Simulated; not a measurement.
# AlN (P6_3mc): G0W0 against the exchange fraction of its start, part 2 of 2

Wanted: the sensitivity of G0W0 for AlN (P6_3mc) to the exact-exchange fraction.

G0W0 on a series of starts, plane waves, PAW. Known limits of the many-body steps: not at the basis limit.

So far. Step 5 (Start PBE with 35 % screened exact exchange): Against the run with 9×9×4 mesh, 174 empty bands, screening to 150 eV, PAW set soft_1 files on PBE with 10 % screened exact exchange, the gap moves by +0.62 eV, while the start moved by +1.40 eV.

The database entry behind the starting cell differs from later determinations by our own check (inner coordinate u about 0.002 short), so it need not match the best structure at ambient conditions.

### Step 6. Start PBE with 40 % screened exact exchange

This step: G0W0 on PBE, screened, (fraction 0.4, omega 0.2078 1/A), plane waves, PAW; PAW set soft_1.

input.yaml

```yaml
crystal:
  lattice:
    - [3.113, 0.0, 0.0]
    - [-1.5565, 2.695937082, 0.0]
    - [0.0, 0.0, 4.981]
  atoms:
    - { symbol: Al, position: [0.3333333333, 0.6666666667, 0.0] }
    - { symbol: Al, position: [0.6666666667, 0.3333333333, 0.5] }
    - { symbol: "N", position: [0.3333333333, 0.6666666667, 0.38] }
    - { symbol: "N", position: [0.6666666667, 0.3333333333, 0.88] }
kpoints:
  mp_grid: { grid: [9, 9, 4] }
hamiltonian:
  xc:
    exchange: pbe
    correlation: pbe
    exx: { coeff: 0.4, omega: 0.2078 }
  pseudopotentials: { kind: paw, paw: { folder: soft_1 } }
scf:
  occupations: { method: fixed }
gw:
  n_empty_bands: 174
  ecut_chi: 150.0
  qp_bands: [v2, c2]
  qp_kpoints: band_edges
  screening: { model: contour_deformation }
```

On the command line:

```bash
$ dft run input.yaml --threads 3 --pin off --max-ram 92160MiB --backend cuda --events-out ev --progress --plain --runs-dir out --devices 1 --max-vram 13GiB
```

Numbers of over 12 decimals in the logs are rounded to 6 here.

Output:

```text
GPUs: using 1 of 1 available (devices: 1).
[...]
GPU FFT provider: cuFFT
GPU libraries: cuBLAS 13.8.2, cuFFT 12.4.0, cuSOLVER 12.3.4
Crystal: 4 atoms, lattice volume = 41.803 Å³
Basis set: ecut = 420 eV, 809 PW (Γ)
Bands: 12, of which v1, the nominal top of the filled ones, is band 8 counted from 1 (7 counted from 0)
Symmetry: 12 space group operations
[...]
k-points: 36 of 324 (time reversal used)
[...]
1     9     13.0612    -9.4193    -3.7802   -13.6293  0.8470    13.4919    13.4910  root
     1    10     14.8268    -7.8495    -4.0705   -12.3235  0.8536    15.2311    15.2303  root
[...]
35     7      4.7280   -21.7432     2.7246   -18.9930  0.8202     4.7025     4.7025  root
    35     8      4.7280   -21.7432     2.7246   -18.9930  0.8202     4.7025     4.7025  root
    35     9     15.4303    -6.3150    -4.1954   -10.8161  0.8434    15.7366    15.7360  root
    35    10     15.4303    -6.3150    -4.1954   -10.8161  0.8434    15.7366    15.7360  root
[key lines of the parts left out:]
Free energy (F): -1850.052374 eV
Fermi energy:    5.620459 eV
```

Elapsed: 45 s, on 1 × NVIDIA H100 80GB HBM3 (shared by 6 runs) with 3 threads of AMD EPYC 7R13 (Zen 3), shared host; peak memory 1.8 GiB; 66 s of CPU time.

This step gave:

| Item | Value |
| --- | --- |
| bands summed | 182 |
| RPA ε∞ on this mesh (eigenvalues) | 3.269, 3.269, 3.379 |
| plane waves in the screening matrix | 159 |
| G0W0 gap on the mesh | 6.862 eV |
| k of the valence top | 0, 0, 0 |
| k of the conduction bottom | 0, 0, 0 |
| starting gap on the mesh | 6.438 eV |
| least direct G0W0 gap on the computed points | 6.862 eV |

Against the run with 9×9×4 mesh, 174 empty bands, screening to 150 eV, PAW set soft_1 files on PBE with 35 % screened exact exchange, the gap moves by +0.12 eV, while the start moved by +0.29 eV.

### Step 7. Start PBE with 60 % screened exact exchange

This step: G0W0 on PBE, screened, (fraction 0.6, omega 0.2078 1/A), plane waves, PAW; PAW set soft_1.

input.yaml, as its differences from that of step 6:

```diff
@@ -16,3 +16,3 @@
     correlation: pbe
-    exx: { coeff: 0.4, omega: 0.2078 }
+    exx: { coeff: 0.6, omega: 0.2078 }
   pseudopotentials: { kind: paw, paw: { folder: soft_1 } }
```

Output:

```text
GPUs: using 1 of 1 available (devices: 1).
[...]
GPU FFT provider: cuFFT
GPU libraries: cuBLAS 13.8.2, cuFFT 12.4.0, cuSOLVER 12.3.4
Crystal: 4 atoms, lattice volume = 41.803 Å³
Basis set: ecut = 420 eV, 809 PW (Γ)
Bands: 12, of which v1, the nominal top of the filled ones, is band 8 counted from 1 (7 counted from 0)
Symmetry: 12 space group operations
[...]
k-points: 36 of 324 (time reversal used)
[...]
1     9     13.4706    -9.0968    -3.6666   -12.9818  0.8613    13.6893    13.6891  root
     1    10     15.2973    -7.6705    -3.8980   -11.7278  0.8672    15.4567    15.4566  root
[...]
35     7      3.8875   -21.7483     2.5074   -19.8044  0.8369     4.4493     4.4509  root
    35     8      3.8875   -21.7483     2.5074   -19.8044  0.8369     4.4493     4.4509  root
    35     9     15.8610    -6.0842    -4.0093   -10.1762  0.8585    15.9437    15.9437  root
    35    10     15.8610    -6.0842    -4.0093   -10.1762  0.8585    15.9437    15.9437  root
[key lines of the parts left out:]
Free energy (F): -1850.930354 eV
Fermi energy:    4.833759 eV
```

The job ended after 66 s (1 × NVIDIA H100 80GB HBM3 (shared by 6 runs) with 3 threads; peak memory 1.8 GiB; 91 s of CPU time).

Numbers from this step:

| Quantity | Value |
| --- | --- |
| bands summed | 182 |
| RPA ε∞ on this mesh (eigenvalues) | 2.973, 2.973, 3.060 |
| plane waves in the screening matrix | 159 |
| G0W0 gap on the mesh | 7.302 eV |
| k of the valence top | 0, 0, 0 |
| k of the conduction bottom | 0, 0, 0 |
| starting gap on the mesh | 7.616 eV |
| least direct G0W0 gap on the computed points | 7.302 eV |

Against the run with 9×9×4 mesh, 174 empty bands, screening to 150 eV, PAW set soft_1 files on PBE with 40 % screened exact exchange, the gap moves by +0.44 eV, while the start moved by +1.18 eV.

### Step 8. The series

All with 9×9×4 mesh, 174 empty bands, screening to 150 eV, PAW set soft_1 files. The hybrids mix exact exchange into PBE, at short range alone; the row at zero is PBE. Times are wall times on 1 × NVIDIA H100 80GB HBM3 (shared by 6 runs) with 3 threads of AMD EPYC 7R13 (Zen 3), shared host, good to a factor of about two.

| exact-exchange fraction | starting gap (eV) | G0W0 gap (eV) | shift (eV) | mean RPA ε∞ | time |
| --- | --- | --- | --- | --- | --- |
| 0 | 4.21 | 5.87 | +1.65 | 4.24 | 32 s |
| 0.05 | 4.48 | 6.00 | +1.52 | 4.09 | 51 s |
| 0.1 | 4.75 | 6.13 | +1.38 | 3.95 | 63 s |
| 0.35 | 6.15 | 6.75 | +0.60 | 3.39 | 94 s |
| 0.4 | 6.44 | 6.86 | +0.42 | 3.31 | 45 s |
| 0.6 | 7.62 | 7.30 | −0.31 | 3.00 | 66 s |

How the two edges are built up, in eV (the quasiparticle level is the starting level plus Σx plus Σc less Vxc):

```csv
run,edge,start,Σx,Σc,Vxc,Z,QP
PBE,valence top,7.11,-21.78,3.04,-17.81,0.78,6.19
PBE,conduction bottom,11.33,-9.84,-3.89,-14.46,0.82,12.05
PBE with 60 % screened exact exchange,valence top,4.83,-21.80,2.39,-19.96,0.84,5.38
PBE with 60 % screened exact exchange,conduction bottom,12.45,-8.92,-3.60,-12.75,0.87,12.68
```

For a hybrid start, Vxc holds its share of exact exchange.

### Step 9. Outcome

| Quantity | Value |
| --- | --- |
| PBE | start 4.21 eV, G0W0 5.87 eV |
| PBE with 5 % screened exact exchange | start 4.48 eV, G0W0 6.00 eV |
| PBE with 10 % screened exact exchange | start 4.75 eV, G0W0 6.13 eV |
| PBE with 35 % screened exact exchange | start 6.15 eV, G0W0 6.75 eV |
| PBE with 40 % screened exact exchange | start 6.44 eV, G0W0 6.86 eV |
| PBE with 60 % screened exact exchange | start 7.62 eV, G0W0 7.30 eV |
| known limits | not at the basis limit |

What this shows: From 0 to 0.6 the starting gap changes by +3.40 eV and the G0W0 gap by +1.44 eV, while the mean ε∞ goes from 4.24 to 3.00. The correction changes sign near 0.51, where start and G0W0 agree at about 7.12 eV. Bands and cutoff are finite, so the gap is not at the basis limit. The miss can reach some tenths of an eV and take either sign; the mesh is an error of its own.

[Paths, hosts, dates, memory and timing lines, banners, echoed tables and standing remarks are left out of the program output.]

[Logs are printed without paths, hosts, clocks, repeated set-up lines and the standing remarks that a program may print on its own settings, such as how far it seeks lower states.]

[Runs of the session that timed out or met a known fault of the program may be left out.]

[Cells called generated may have been cut or substituted from an entry of the Crystallography Open Database or the Materials Project.]

[Hosts, paths, dates, database ids (printed as entryN), source tags and the programs' standing remarks are cut or masked in the printed files.]
